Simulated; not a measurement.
## Preparing ScOF (P2_1/c) as a host crystal

Aim: the runs on the perfect crystal ScOF (P2_1/c) that a defect calculation needs first.

Main program and level: unnamed code; plane-wave PAW DFT, PBEsol; single point of the host's primitive cell on a dense mesh, in the first sound run; inputs show where later runs differ.

## 1. The starting structure

It takes space group P2_1/c (No. 14, monoclinic). The conventional cell has a = 5.154 Å, b = 5.124 Å, c = 5.213 Å, α = 90.00°, β = 99.99°, γ = 90.00°. Sc has 4 O at 2.06 to 2.12 Å and 3 F at 2.12 to 2.26 Å nearest. Nearest to O lie 4 Sc at 2.06 to 2.12 Å. Nearest to F lie 3 Sc at 2.12 to 2.26 Å. Farther neighbours and most contacts between anions are not listed.

## 2. Primitive cell on a dense mesh

A dense mesh gives the host's converged energy, against which the supercell's sampling is tested.

Contents of dense/input.yaml:

```yaml
crystal:
  lattice:
    - [5.1537628936, 0.0, -0.005580872]
    - [0.0, 5.1244897808, 0.0]
    - [-0.899249505, 0.0, 5.1352937698]
  atoms:
    - { symbol: Sc, position: [0.69172872, 0.472020584, 0.288034661] }
    - { symbol: Sc, position: [0.30827128, 0.972020584, 0.211965339] }
    - { symbol: Sc, position: [0.30827128, 0.527979416, 0.711965339] }
    - { symbol: Sc, position: [0.69172872, 0.027979416, 0.788034661] }
    - { symbol: O, position: [0.5437008799, 0.7462066387, 0.0119435432] }
    - { symbol: O, position: [0.4562991201, 0.2462066387, 0.4880564568] }
    - { symbol: O, position: [0.4562991201, 0.2537933613, 0.9880564568] }
    - { symbol: O, position: [0.5437008799, 0.7537933613, 0.5119435432] }
    - { symbol: F, position: [0.9427333576, 0.3272621715, 0.659059923] }
    - { symbol: F, position: [0.0572666424, 0.8272621715, 0.840940077] }
    - { symbol: F, position: [0.0572666424, 0.6727378285, 0.340940077] }
    - { symbol: F, position: [0.9427333576, 0.1727378285, 0.159059923] }
basis:
  ecutwfc: 420
  xc_grid: 2
hamiltonian:
  xc: pbesol
kpoints:
  mp_grid: { grid: [6, 6, 6] }
scf:
  occupations: { method: fermi_dirac, width: 0.01 }
  max_iter: 80
```

On the command line:

```sh
dft run input.yaml --threads 4 --pin off --max-ram 7536MiB --backend cpu --events-out ev --progress --plain --runs-dir out
```

Numbers of over 12 decimals in the logs are rounded to 6 here.

Log:

```text
Engine: dft, x86_64-unknown-linux-gnu
Pseudopotentials: kind: paw
Pseudopotential: Sc, paw, valence charge 11, recommended cutoff 420 eV (normal), Sc.paw
Pseudopotential: O, paw, valence charge 6, recommended cutoff 420 eV (normal), O.paw
Pseudopotential: F, paw, valence charge 7, recommended cutoff 420 eV (normal), F.paw
Functional definition: PBEsol
  exchange = pbesol_x
  correlation = pbesol_c
Crystal: 12 atoms, lattice volume = 135.599 Å³
Basis set: ecut = 420 eV, 2651 PW (Γ), exchange–correlation on 72×72×72 points (8 copies of the dense FFT grid, shifted against one another)
Bands: 60, of which v1, the nominal top of the filled ones, is band 48 counted from 1 (47 counted from 0)
Symmetry: 4 space group operations
Space group: P21/c (ITA 14), of the structure as read, at distance tolerance 5.1e-5 Å
k-points: 80 of 216
Non-local potential: Sc, projectors of the file, l = 0: 3, l = 1: 2, l = 2: 3, l = 3: 1
Non-local potential: O, projectors of the file, l = 0: 2, l = 1: 2, l = 2: 1
Non-local potential: F, projectors of the file, l = 0: 2, l = 1: 2, l = 2: 1
PAW form: soft (Blöchl's): semilocal exchange-correlation on the pseudo side does not see the compensation charge
PAW frozen core: Sc, regenerated for the run's functional, and the local potential with it (the file was generated under x = pbe(κ = 0.804, μ = 0.219515), c = pbe(β = 0.066725))
PAW frozen core: O, regenerated for the run's functional, and the local potential with it (the file was generated under x = pbe(κ = 0.804, μ = 0.219515), c = pbe(β = 0.066725))
PAW frozen core: F, regenerated for the run's functional, and the local potential with it (the file was generated under x = pbe(κ = 0.804, μ = 0.219515), c = pbe(β = 0.066725))
PAW one-centre angular grid: Sc, 590 points (default); XC on 64 Gauss nodes
PAW one-centre angular grid: O, 110 points (default); XC on 64 Gauss nodes
PAW one-centre angular grid: F, 110 points (default); XC on 64 Gauss nodes
Initial density: superposition of atomic densities (neutral atoms: chi_scale 0, normalization atom), corrected by the library's trained network
Initial wavefunctions: pseudopotential atomic-orbital guess
Functional: x = pbesol(κ = 0.804, μ = 0.123457), c = pbesol(β = 0.046)
SCF iter   1: F=—  HF=-13915.134202 eV  |F-HF|=—  |Δ(HF+E_count)|=         —  Δρ=1.70e-2  dr2=2.96e-1  ethr=1.77e-3  ⟨swp⟩=5.1  Hψ=17516  notcnv=0  defer=48
preconditioner: auto → Resta (q_TF=auto, 2.576 Å⁻¹)  ε∞=3.9  [insulator: Δε(μ)=4.356 eV  Ē_g=17.495 eV  σ=0.010 eV  W_gap=1.00  n_scr=36 (ndim 8)  ℏωp=29.9 eV  f_vac=0.063  D(μ)=0.00/eV (n_scr^D=0)  ε∞_Penn≈3.9]
SCF iter   2: F=—  HF=-13915.064862 eV  |F-HF|=—  |Δ(HF+E_count)|=   6.93e-2  Δρ=4.96e-3  dr2=2.24e-2  ethr=3.08e-4  ⟨swp⟩=2.1  Hψ=8236  notcnv=0  defer=490
SCF iter   3: F=—  HF=-13915.060344 eV  |F-HF|=—  |Δ(HF+E_count)|=   4.52e-3  Δρ=1.62e-3  dr2=2.86e-3  ethr=2.33e-5  ⟨swp⟩=2.7  Hψ=7137  notcnv=0  defer=250
automatic band count: iteration 3 solves 57 bands in place of 60: the levels show a gap, and the empty bands left out lie too high to hold charge; the band table lists the bands solved (type scf.n_extra_bands for more)
SCF iter   4: F=—  HF=-13915.060363 eV  |F-HF|=—  |Δ(HF+E_count)|=   1.90e-5  Δρ=7.20e-4  dr2=4.73e-4  ethr=2.98e-6  ⟨swp⟩=2.2  Hψ=8314  notcnv=0  defer=250
SCF iter   5: F=—  HF=-13915.060357 eV  |F-HF|=—  |Δ(HF+E_count)|=   6.51e-6  Δρ=1.99e-4  dr2=6.22e-5  ethr=4.93e-7  ⟨swp⟩=2.0  Hψ=6739  notcnv=0  defer=250
SCF iter   6: F=—  HF=-13915.060289 eV  |F-HF|=—  |Δ(HF+E_count)|=   6.75e-5  Δρ=4.09e-5  dr2=3.15e-6  ethr=6.48e-8  ⟨swp⟩=2.0  Hψ=6243  notcnv=0  defer=250
SCF iter   7: F=—  HF=-13915.060292 eV  |F-HF|=—  |Δ(HF+E_count)|=   2.85e-6  Δρ=1.06e-5  dr2=1.66e-7  ethr=3.28e-9  ⟨swp⟩=2.0  Hψ=7490  notcnv=0  defer=250
SCF iter   8: F=-13915.060292 eV  HF=-13915.060292 eV  |F-HF|=1.81e-8  |Δ(HF+E_count)|=   1.04e-7  Δρ=3.27e-6  dr2=1.74e-8  ethr=1.41e-10  ⟨swp⟩=2.0  Hψ=8720  notcnv=0
SCF 1 converged in 8 iterations: F = -13915.060292 eV  dr2 = 1.74e-8
  greatest PAW one-centre occupation: 0.998 electrons in one spin orbital (limit 2), on the Sc atom at site 3 (counted from 0), in its partial waves of l = 0
SCF converged after 8 iterations
Free energy (F): -13915.060292 eV
Harris-Foulkes:  -13915.060292 eV  (|F-HF|=1.81e-8)
Internal energy: -13915.060292 eV  (E = F + TS)
E sigma→0 (E₀):  -13915.060292 eV
Fermi energy:    9.713403 eV
--- Per-component energies (eV) ---
  E_band       = -705.688107
  E_kinetic    = 2583.804818
  E_local      = -6529.967391  (includes V_loc(G=0)·N_el)
  E_nonlocal   = 804.998512
  E_hartree    = 2301.968505
  E_xc         = -1029.556264
  E_vxc        = -1307.573914  (∫ρ·V_xc dr)
  E_paw        = -5106.822314  (= ΣΔE_a)
  E_vpaw       = -860.906975  (= ΣTr[D̂ρ^β])
  E_aug_tail   = 0.018126  (compensation charges beyond the density's cutoff)
  E_ewald      = -6940.331307
  E_core_change = 0.827022  (= ΣΔE_core)
  E_smearing   = -0.000000  (= −TS)
  E_closure    = -0.000000  (closes the sum)
  Σ components = -13915.060292   (vs F -13915.060292, Δ=0.00e0)
```

Run time: 4.3 s. Hardware: 4 threads of Intel Xeon 6975P-C (Granite Rapids), shared host; peak memory 0.84 GiB; 16 s of CPU time.

## 3. Self-consistent run

This step: plane-wave PAW DFT, PBEsol; single point of the defect-free supercell, a test of its k-points.

System of this step: ScOF (P2_1/c). The cell holds 96 atoms: 32 Sc, 32 O and 32 F. Its edges and angles: a = 10.308 Å, b = 11.472 Å, c = 10.427 Å, α = 94.5°, β = 100.0°, γ = 63.3°.

Contents of pristine.sampling/input.yaml:

```yaml
crystal:
  lattice:
    - [10.3075257872, 0.0, -0.011161744]
    - [5.1537628936, 10.2489795616, -0.005580872]
    - [-1.79849901, 0.0, 10.2705875396]
  atoms:
    - { symbol: Sc, position: [0.227859214, 0.236010292, 0.1440173305] }
    - { symbol: Sc, position: [0.477859214, 0.736010292, 0.1440173305] }
    - { symbol: Sc, position: [0.161130494, 0.986010292, 0.1059826695] }
    - { symbol: Sc, position: [0.411130494, 0.486010292, 0.1059826695] }
    - { symbol: Sc, position: [0.022140786, 0.263989708, 0.3559826695] }
    - { symbol: Sc, position: [0.272140786, 0.763989708, 0.3559826695] }
    - { symbol: Sc, position: [0.088869506, 0.513989708, 0.3940173305] }
    - { symbol: Sc, position: [0.338869506, 0.013989708, 0.3940173305] }
    - { symbol: O, position: [0.0852987803, 0.3731033193, 0.0059717716] }
    - { symbol: O, position: [0.3352987803, 0.8731033193, 0.0059717716] }
    - { symbol: O, position: [0.1665979004, 0.1231033193, 0.2440282284] }
    - { symbol: O, position: [0.4165979004, 0.6231033193, 0.2440282284] }
    - { symbol: O, position: [0.1647012197, 0.1268966807, 0.4940282284] }
    - { symbol: O, position: [0.4147012197, 0.6268966807, 0.4940282284] }
    - { symbol: O, position: [0.0834020996, 0.3768966807, 0.2559717716] }
    - { symbol: O, position: [0.3334020996, 0.8768966807, 0.2559717716] }
    - { symbol: F, position: [0.139551136, 0.6636310858, 0.3295299615] }
    - { symbol: F, position: [0.389551136, 0.1636310858, 0.3295299615] }
    - { symbol: F, position: [0.0718177783, 0.9136310858, 0.4204700385] }
    - { symbol: F, position: [0.3218177783, 0.4136310858, 0.4204700385] }
    - { symbol: F, position: [0.110448864, 0.8363689142, 0.1704700385] }
    - { symbol: F, position: [0.360448864, 0.3363689142, 0.1704700385] }
    - { symbol: F, position: [0.1781822217, 0.5863689142, 0.0795299615] }
    - { symbol: F, position: [0.4281822217, 0.0863689142, 0.0795299615] }
    - { symbol: Sc, position: [0.227859214, 0.236010292, 0.6440173305] }
    - { symbol: Sc, position: [0.477859214, 0.736010292, 0.6440173305] }
    - { symbol: Sc, position: [0.161130494, 0.986010292, 0.6059826695] }
    - { symbol: Sc, position: [0.411130494, 0.486010292, 0.6059826695] }
    - { symbol: Sc, position: [0.022140786, 0.263989708, 0.8559826695] }
    - { symbol: Sc, position: [0.272140786, 0.763989708, 0.8559826695] }
[... 60 atom lines left out ...]
    - { symbol: F, position: [0.5718177783, 0.9136310858, 0.9204700385] }
    - { symbol: F, position: [0.8218177783, 0.4136310858, 0.9204700385] }
    - { symbol: F, position: [0.610448864, 0.8363689142, 0.6704700385] }
    - { symbol: F, position: [0.860448864, 0.3363689142, 0.6704700385] }
    - { symbol: F, position: [0.6781822217, 0.5863689142, 0.5795299615] }
    - { symbol: F, position: [0.9281822217, 0.0863689142, 0.5795299615] }
basis:
  ecutwfc: 420
  xc_grid: 2
hamiltonian:
  xc: pbesol
kpoints:
  mp_grid: { grid: [1, 1, 1] }
scf:
  occupations: { method: fermi_dirac, width: 0.01 }
  max_iter: 80
```

Log:

```text
[...]
Crystal: 96 atoms, lattice volume = 1084.796 Å³
Basis set: ecut = 420 eV, 21205 PW (Γ), exchange–correlation on 144×160×144 points (8 copies of the dense FFT grid, shifted against one another)
Bands: 480, of which v1, the nominal top of the filled ones, is band 384 counted from 1 (383 counted from 0)
Symmetry: 32 space group operations
[...]
k-points: 1
[...]
SCF iter   1: F=—  HF=-111320.841140 eV  |F-HF|=—  |Δ(HF+E_count)|=         —  Δρ=1.67e-2  dr2=2.27e0  ethr=1.77e-3  ⟨swp⟩=5.0  Hψ=1716  notcnv=0  defer=30
[...]
SCF iter   8: F=-111320.274065 eV  HF=-111320.274065 eV  |F-HF|=1.22e-7  |Δ(HF+E_count)|=   7.96e-7  Δρ=3.10e-6  dr2=1.24e-7  ethr=1.30e-10  ⟨swp⟩=3.0  Hψ=834  notcnv=0
SCF 1 converged in 8 iterations: F = -111320.274065 eV  dr2 = 1.24e-7
[...]
SCF converged after 8 iterations
Free energy (F): -111320.274065 eV
[...]
Internal energy: -111320.274065 eV  (E = F + TS)
E sigma→0 (E₀):  -111320.274065 eV
Fermi energy:    9.751430 eV
[...]
```

It took 5.2 s on 4 threads; peak memory 1.7 GiB; 19 s of CPU time.

Numbers from this step:

```
energy over dense mesh : 0.002170 eV/atom
```

(Part 1 of 3 ends here.)

[Logs are printed without paths, hosts, clocks, repeated set-up lines and the standing remarks that a program may print on its own settings, such as how far it seeks lower states.]

[Hosts, paths, dates, database ids (printed as entryN), source tags and the programs' standing remarks are cut or masked in the printed files.]

[Runs of the host that timed out are not shown.]

[For some hosts the program warned that the k-mesh of the response run may be too coarse for force constants and the static dielectric constant; such warnings are not always shown.]
